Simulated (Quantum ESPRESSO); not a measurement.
# Angle-resolved view of monolayer T-SnSe2, strain -2 %, part 2 of 4

Wanted: the bands by layer, the work function or ionisation potential, and valence spectra of monolayer T-SnSe2, strain -2 %. Spin–orbit coupling is left out of the bands unless a step names it.

Quantum ESPRESSO 7.5; DFT, PBEsol, plane waves, ultrasoft GBRV pseudopotentials, scalar-relativistic.

So far: The starting structure; Projected DOS and spectra.

## Step 3: Relaxation

System of this step: SnSe2. The cell holds 3 atoms: 2 Se and 1 Sn. Cell: a = 3.735 Å, b = 3.735 Å, c = 18.056 Å, α = 90.0°, β = 90.0°, γ = 120.0°. It derives from SnSe2. How the cell was made: sheets cut from a layered crystal; 1 sheet; biaxial strain (%): -2. Regions: L1, 1 atom (1 Se); L2, 1 atom (1 Sn); L3, 1 atom (1 Se). Vacuum lies along c.

The cut or typed positions aren't at rest, and spectra shift with geometry, so the relaxation comes first. A dispersion term is on.

Input file relax.in:

```
&control
  calculation = 'relax'
  prefix = 'pes'
  outdir = './tmp'
  pseudo_dir = './pp'
  tprnfor = .true.
  nstep = 45
  forc_conv_thr = 0.00117
/
&system
  ibrav = 0
  nat = 3
  ntyp = 2
  ecutwfc = 40.0
  ecutrho = 200.0
  occupations = 'smearing'
  nbnd = 21
  smearing = 'fd'
  degauss = 0.00147
  vdw_corr = 'dft-d3'
  dftd3_version = 4
/
&electrons
  conv_thr = 1.8e-08
  mixing_beta = 0.3
  electron_maxstep = 120
  mixing_mode = 'local-TF'
/
&ions
/
ATOMIC_SPECIES
Se 78.9710 se_pbesol_v1.uspp.F.UPF
Sn 118.7100 sn_pbesol_v1.4.uspp.F.UPF
CELL_PARAMETERS angstrom
 3.734780000 0.000000000 0.000000000
 -1.867390000 3.234414358 0.000000000
 0.000000000 0.000000000 18.055728000
ATOMIC_POSITIONS crystal
Se 0.333333333 0.666666667 0.584619352
Sn 0.000000000 0.000000000 0.500000000
Se 0.666666667 0.333333333 0.415380648
K_POINTS automatic
6 6 1 0 0 0
```

Started as:

```bash
$ OMP_NUM_THREADS=1 mpirun -n 4 pw.x -nk 4 -in relax.in > relax.out
```

Output:

```text
[banner, memory and clock lines left out]
Program PWSCF v.7.5 starts

          URL

     Message from routine setup:
     using ibrav=0 with symmetry is DISCOURAGED, use correct ibrav instead

     G-vector sticks info

     bravais-lattice index     =            0
     lattice parameter (alat)  =       7.0577  a.u.
     unit-cell volume          =    1471.8796 (a.u.)^3
     number of atoms/cell      =            3
     number of atomic types    =            2
     number of electrons       =        26.00
     number of Kohn-Sham states=           21
     kinetic-energy cutoff     =      40.0000  Ry
     charge density cutoff     =     200.0000  Ry
     scf convergence threshold =      1.8E-08
     mixing beta               =       0.3000
     number of iterations used =            8  local-TF  mixing
     energy convergence thresh.=      1.0E-04
     force convergence thresh. =      1.2E-03
     Exchange-correlation= SLA  PW   PSX  PSC
                           (   1   4  10   8   0   0   0)
     nstep                     =           45

     celldm(1)=   7.057711  celldm(2)=   0.000000  celldm(3)=   0.000000
     celldm(4)=   0.000000  celldm(5)=   0.000000  celldm(6)=   0.000000

     crystal axes: (cart. coord. in units of alat)
               a(1) = (   1.000000   0.000000   0.000000 )
               a(2) = (  -0.500000   0.866025   0.000000 )
               a(3) = (   0.000000   0.000000   4.834482 )

     reciprocal axes: (cart. coord. in units 2 pi/alat)
               b(1) = (  1.000000  0.577350 -0.000000 )
               b(2) = (  0.000000  1.154701  0.000000 )
               b(3) = (  0.000000 -0.000000  0.206847 )

     PseudoPot. # 1 for Se read from file:
     ./pp/se_pbesol_v1.uspp.F.UPF
     Pseudo is Ultrasoft + core correction, Zval =  6.0
     Generated by new atomic code, or converted to UPF format
     Using radial grid of  877 points,  6 beta functions with:
                l(1) =   0
                l(2) =   0
                l(3) =   1
                l(4) =   1
                l(5) =   2
                l(6) =   2
     Q(r) pseudized with  8 coefficients,  rinner =    1.300   1.300   1.300
                                                       1.300   1.300

     PseudoPot. # 2 for Sn read from file:
     ./pp/sn_pbesol_v1.4.uspp.F.UPF
     Pseudo is Ultrasoft + core correction, Zval = 14.0
     Generated by new atomic code, or converted to UPF format
     Using radial grid of  891 points,  6 beta functions with:
                l(1) =   0
                l(2) =   0
                l(3) =   1
                l(4) =   1
                l(5) =   2
                l(6) =   2
     Q(r) pseudized with  8 coefficients,  rinner =    1.350   1.350   1.350
                                                       1.350   1.350

     atomic species   valence    mass     pseudopotential
     Se                6.00    78.97100     Se( 1.00)
     Sn               14.00   118.71000     Sn( 1.00)

     12 Sym. Ops., with inversion, found

   Cartesian axes

     site n.     atom                  positions (alat units)
         1        Se     tau(   1) = (  -0.0000000   0.5773503   2.8263319  )
         2        Sn     tau(   2) = (   0.0000000   0.0000000   2.4172412  )
         3        Se     tau(   3) = (   0.5000000   0.2886751   2.0081504  )

     DFT-D3 Dispersion Correction (3-body terms):
       Reference C6 values for interpolation:

         atom   Coordination number   C6
         Se         0.000           427.35
         Se         0.990           427.57
         Se         1.981           421.05
         Sn         0.000          1255.14
         Sn         0.951          1084.09
         Sn         1.950          1010.83
         Sn         2.926           818.29
         Sn         3.912           672.20

       Values used:

         atom   Coordination number  R0_AB[au]  C6      C8
         Se         3.175            3.332    421.05  29958.36
         Sn         6.786            3.957    672.20  84369.06
         Se         3.175            3.332    421.05  29958.36

         Molecular C6 ( Ry / a.u.^6 ) =      4481.92

     number of k points=     7  Fermi-Dirac smearing, width (Ry)=  0.0015
                       cart. coord. in units 2pi/alat
        k(    1) = (   0.0000000   0.0000000   0.0000000), wk =   0.0555556
        k(    2) = (   0.0000000   0.1924501   0.0000000), wk =   0.3333333
        k(    3) = (   0.0000000   0.3849002   0.0000000), wk =   0.3333333
        k(    4) = (   0.0000000  -0.5773503   0.0000000), wk =   0.1666667
        k(    5) = (   0.1666667   0.2886751   0.0000000), wk =   0.3333333
        k(    6) = (   0.1666667   0.4811252   0.0000000), wk =   0.6666667
        k(    7) = (   0.3333333   0.5773503   0.0000000), wk =   0.1111111

     Dense  grid:    70293 G-vectors     FFT dimensions: (  32,  32, 160)

     Smooth grid:    50363 G-vectors     FFT dimensions: (  30,  30, 144)

     Initial potential from superposition of free atoms

     starting charge      24.9998, renormalised to      26.0000

     negative rho (up, down):  2.269E-04 0.000E+00
     Starting wfcs are   17 randomized atomic wfcs +    4 random wfcs

     per-process dynamical memory:    57.1 Mb

     Self-consistent Calculation

     iteration #  1     ecut=    40.00 Ry     beta= 0.30
     Davidson diagonalization with overlap
     ethr =  1.00E-02,  avg # of iterations =  9.6

     negative rho (up, down):  7.607E-05 0.000E+00

     total energy              =    -245.74744481 Ry
     estimated scf accuracy    <       0.47037307 Ry

     iteration #  2     ecut=    40.00 Ry     beta= 0.30
     Davidson diagonalization with overlap
     ethr =  1.81E-03,  avg # of iterations =  1.0

     negative rho (up, down):  3.276E-05 0.000E+00

     total energy              =    -245.55530880 Ry
     estimated scf accuracy    <       0.30444896 Ry

     iteration #  3     ecut=    40.00 Ry     beta= 0.30
     Davidson diagonalization with overlap
     ethr =  1.17E-03,  avg # of iterations =  2.6

     negative rho (up, down):  2.935E-05 0.000E+00

     total energy              =    -245.62745605 Ry
     estimated scf accuracy    <       0.00759690 Ry

     iteration #  4     ecut=    40.00 Ry     beta= 0.30
     Davidson diagonalization with overlap
     ethr =  2.92E-05,  avg # of iterations =  9.4

     negative rho (up, down):  2.014E-04 0.000E+00

     total energy              =    -245.62677971 Ry
     estimated scf accuracy    <       0.00353502 Ry

     iteration #  5     ecut=    40.00 Ry     beta= 0.30
     Davidson diagonalization with overlap
[...]
k = 0.1667 0.4811 0.0000 (  6303 PWs)   bands (ev):

[...]
k = 0.3333 0.5774 0.0000 (  6333 PWs)   bands (ev):

[...]
5.2255   6.7895   7.3609   7.3609   7.4218

     the Fermi energy is    -1.0963 ev

!    total energy              =    -245.63134619 Ry
[...]
smearing contrib. (-TS)   =      -0.00000000 Ry
     internal energy E=F+TS    =    -245.63134619 Ry

     The total energy is F=E-TS. E is the sum of the following terms:
     one-electron contribution =    -718.07771820 Ry
     hartree contribution      =     366.36675299 Ry
     xc contribution           =    -101.47587874 Ry
     ewald contribution        =     207.60225228 Ry
     DFT-D3 Dispersion         =      -0.04675451 Ry

     convergence has been achieved in   9 iterations

[...]
Forces acting on atoms (cartesian axes, Ry/au):

     atom    1 type  1   force =     0.00000000    0.00000000    0.00427892
     atom    2 type  2   force =    -0.00000000   -0.00000000    0.00000000
     atom    3 type  1   force =     0.00000000    0.00000000   -0.00427892

     Total force =     0.006051     Total SCF correction =     0.000058
     Energy error            =      1.1E-03 Ry
     Gradient error          =      4.3E-03 Ry/Bohr

     number of scf cycles    =   4
     number of bfgs steps    =   3

     energy             old  =    -245.6301974298 Ry
     energy             new  =    -245.6313461942 Ry

     CASE: energy            _new < energy            _old

     new trust radius        =       0.0188726000 bohr
     new conv_thr            =       0.0000000007 Ry

ATOMIC_POSITIONS (crystal)
Se               0.3333333330        0.6666666670        0.5888295657
Sn               0.0000000000       -0.0000000000        0.5000000000
Se               0.6666666670        0.3333333330        0.4111704343

     XML data file
     NEW-OLD atomic charge density approx. for the potential

[...]
per-process dynamical memory:    60.5 Mb

     Self-consistent Calculation

[...]
Threshold (ethr) on eigenvalues was too large:
     Diagonalizing with lowered threshold

[...]
total energy              =    -245.63143140 Ry
[...]
iteration #  2     ecut=    40.00 Ry     beta= 0.30
     Davidson diagonalization with overlap
     ethr =  4.89E-08,  avg # of iterations =  1.0

[...]
total energy              =    -245.63142794 Ry
     estimated scf accuracy    <       0.00000774 Ry

     iteration #  3     ecut=    40.00 Ry     beta= 0.30
     Davidson diagonalization with overlap
     ethr =  2.98E-08,  avg # of iterations =  2.0

     negative rho (up, down):  2.812E-04 0.000E+00

     total energy              =    -245.63142903 Ry
     estimated scf accuracy    <       0.00000020 Ry

     iteration #  4     ecut=    40.00 Ry     beta= 0.30
     Davidson diagonalization with overlap
     ethr =  7.74E-10,  avg # of iterations =  5.4

     negative rho (up, down):  2.807E-04 0.000E+00

     total energy              =    -245.63142918 Ry
     estimated scf accuracy    <       0.00000010 Ry

     iteration #  5     ecut=    40.00 Ry     beta= 0.30
     Davidson diagonalization with overlap
     ethr =  4.01E-10,  avg # of iterations =  2.3

     negative rho (up, down):  2.827E-04 0.000E+00

     total energy              =    -245.63142919 Ry
     estimated scf accuracy    <       0.00000004 Ry

     iteration #  6     ecut=    40.00 Ry     beta= 0.30
     Davidson diagonalization with overlap
     ethr =  1.49E-10,  avg # of iterations =  2.1

     negative rho (up, down):  2.946E-04 0.000E+00

     total energy              =    -245.63142916 Ry
     estimated scf accuracy    <       0.00000002 Ry

     iteration #  7     ecut=    40.00 Ry     beta= 0.30
     Davidson diagonalization with overlap
     ethr =  8.99E-11,  avg # of iterations =  3.1

     negative rho (up, down):  2.953E-04 0.000E+00

     total energy              =    -245.63142916 Ry
     estimated scf accuracy    <          3.9E-09 Ry

     iteration #  8     ecut=    40.00 Ry     beta= 0.30
     Davidson diagonalization with overlap
     ethr =  1.51E-11,  avg # of iterations =  3.1

     negative rho (up, down):  3.005E-04 0.000E+00

     total energy              =    -245.63142914 Ry
     estimated scf accuracy    <          2.3E-09 Ry

     iteration #  9     ecut=    40.00 Ry     beta= 0.30
     Davidson diagonalization with overlap
     ethr =  8.66E-12,  avg # of iterations =  2.0

     negative rho (up, down):  3.035E-04 0.000E+00

     End of self-consistent calculation

          k = 0.0000 0.0000 0.0000 (  6267 PWs)   bands (ev):

[...]
3.2603   3.9256   4.1521   4.9724   6.3230

          k = 0.0000 0.1925 0.0000 (  6266 PWs)   bands (ev):

[...]
3.8319   4.3384   4.5400   5.4819   5.8137

          k = 0.0000 0.3849 0.0000 (  6280 PWs)   bands (ev):

[...]
4.3142   4.6474   5.3670   5.8863   6.4616

          k = 0.0000-0.5774 0.0000 (  6292 PWs)   bands (ev):

   -22.7036 -22.6127 -22.6107 -22.5582 -22.5509 -13.6820 -13.2432  -8.7253
    -6.2544  -4.0810  -3.7689  -2.4136  -1.8480  -0.7534   2.5492   3.6659
     3.8768   4.3138   7.0589   7.1554   7.4104

          k = 0.1667 0.2887 0.0000 (  6271 PWs)   bands (ev):

   -22.6705 -22.6243 -22.5972 -22.5820 -22.5636 -14.5664 -13.4313  -7.7692
    -4.7990  -4.5058  -3.1087  -2.5493  -2.0999   0.8436   3.2385   3.5808
     4.2100   5.1205   5.2331   5.7324   6.1437

          k = 0.1667 0.4811 0.0000 (  6303 PWs)   bands (ev):

   -22.6858 -22.6253 -22.6026 -22.5707 -22.5522 -13.7570 -13.1747  -8.5691
    -5.8727  -4.7343  -4.1345  -2.7111  -2.1862   0.1994   3.3168   3.7852
     4.3704   4.8955   6.4282   6.9571   7.4450

          k = 0.3333 0.5774 0.0000 (  6333 PWs)   bands (ev):

   -22.6576 -22.6576 -22.5837 -22.5837 -22.5544 -13.2537 -13.2537  -8.8209
    -5.4215  -5.4215  -5.0685  -2.5423  -2.5423   0.2790   3.6084   3.6084
     5.1892   6.8241   7.3816   7.3816   7.4366

     the Fermi energy is    -1.0901 ev

!    total energy              =    -245.63142913 Ry
     estimated scf accuracy    <          2.4E-10 Ry
     smearing contrib. (-TS)   =      -0.00000000 Ry
     internal energy E=F+TS    =    -245.63142913 Ry

     The total energy is F=E-TS. E is the sum of the following terms:
     one-electron contribution =    -716.29971014 Ry
     hartree contribution      =     365.48548072 Ry
     xc contribution           =    -101.46450078 Ry
     ewald contribution        =     206.69398254 Ry
     DFT-D3 Dispersion         =      -0.04668147 Ry

     convergence has been achieved in   9 iterations

     negative rho (up, down):  3.035E-04 0.000E+00

     Forces acting on atoms (cartesian axes, Ry/au):

     atom    1 type  1   force =    -0.00000000   -0.00000000    0.00011969
     atom    2 type  2   force =     0.00000000   -0.00000000    0.00000000
     atom    3 type  1   force =     0.00000000   -0.00000000   -0.00011969

     Total force =     0.000169     Total SCF correction =     0.000004
     Energy error            =      8.3E-05 Ry
     Gradient error          =      1.2E-04 Ry/Bohr

     bfgs converged in   5 scf cycles and   4 bfgs steps
     (criteria: energy <  1.0E-04 Ry, force <  1.2E-03 Ry/Bohr)

     End of BFGS Geometry Optimization

     Final energy             =    -245.6314291259 Ry

     File ./tmp/pes.bfgs deleted, as requested
Begin final coordinates

ATOMIC_POSITIONS (crystal)
Se               0.3333333330        0.6666666670        0.5888295657
Sn               0.0000000000       -0.0000000000        0.5000000000
Se               0.6666666670        0.3333333330        0.4111704343
End final coordinates

     XML data file, charge density, pseudopotentials, collected wavefunctions

                                        0.00s GPU  (     448 calls)
```

Run time: 43 s. Hardware: 4 MPI ranks of Arm Neoverse V2, shared host.

The steps of the relaxation:

| step | energy less that of the first step (eV) | largest force (eV/Å) |
| --- | --- | --- |
| 1 | 0.0000 | 0.8555 |
| 2 | -0.0265 | 0.6499 |
| 3 | -0.0474 | 0.4301 |
| 4 | -0.0631 | 0.1100 |
| 5 | -0.0642 | 0.0031 |

The atoms that moved most (Å):

| atom | dx | dy | dz | length |
| --- | --- | --- | --- | --- |
| Se3 | 0.000 | 0.000 | -0.076 | 0.076 |
| Se1 | 0.000 | 0.000 | 0.076 | 0.076 |

Final coordinates:

```
CELL_PARAMETERS angstrom
3.73478 0.00000 0.00000
-1.86739 3.23441 0.00000
0.00000 0.00000 18.05573
ATOMIC_POSITIONS crystal
Se 0.33333 0.66667 0.58883
Sn 0.00000 0.00000 0.50000
Se 0.66667 0.33333 0.41117
```

Numbers from this step:

| Item | Value |
| --- | --- |
| free energy | -3341.9858 eV |
| Fermi energy | -1.090 eV |
| gap on the k-mesh | 0.6887 eV |

The relaxation ends 21 meV an atom lower, with a largest force of 0.0031 eV/Å.

(Continued in part 3 of 4.)

[Logs are printed without paths, hosts, clocks, repeated set-up lines and the standing remarks that a program may print on its own settings, such as how far it seeks lower states.]

[Hosts, paths, dates, database ids (printed as entryN), source tags and the programs' standing remarks are cut or masked in the printed files.]

[Maps of the electrostatic potential energy from the unnamed code leave out the sawtooth potential of an applied field or a dipole correction, so their vacuum need not be flat; work functions include it.]
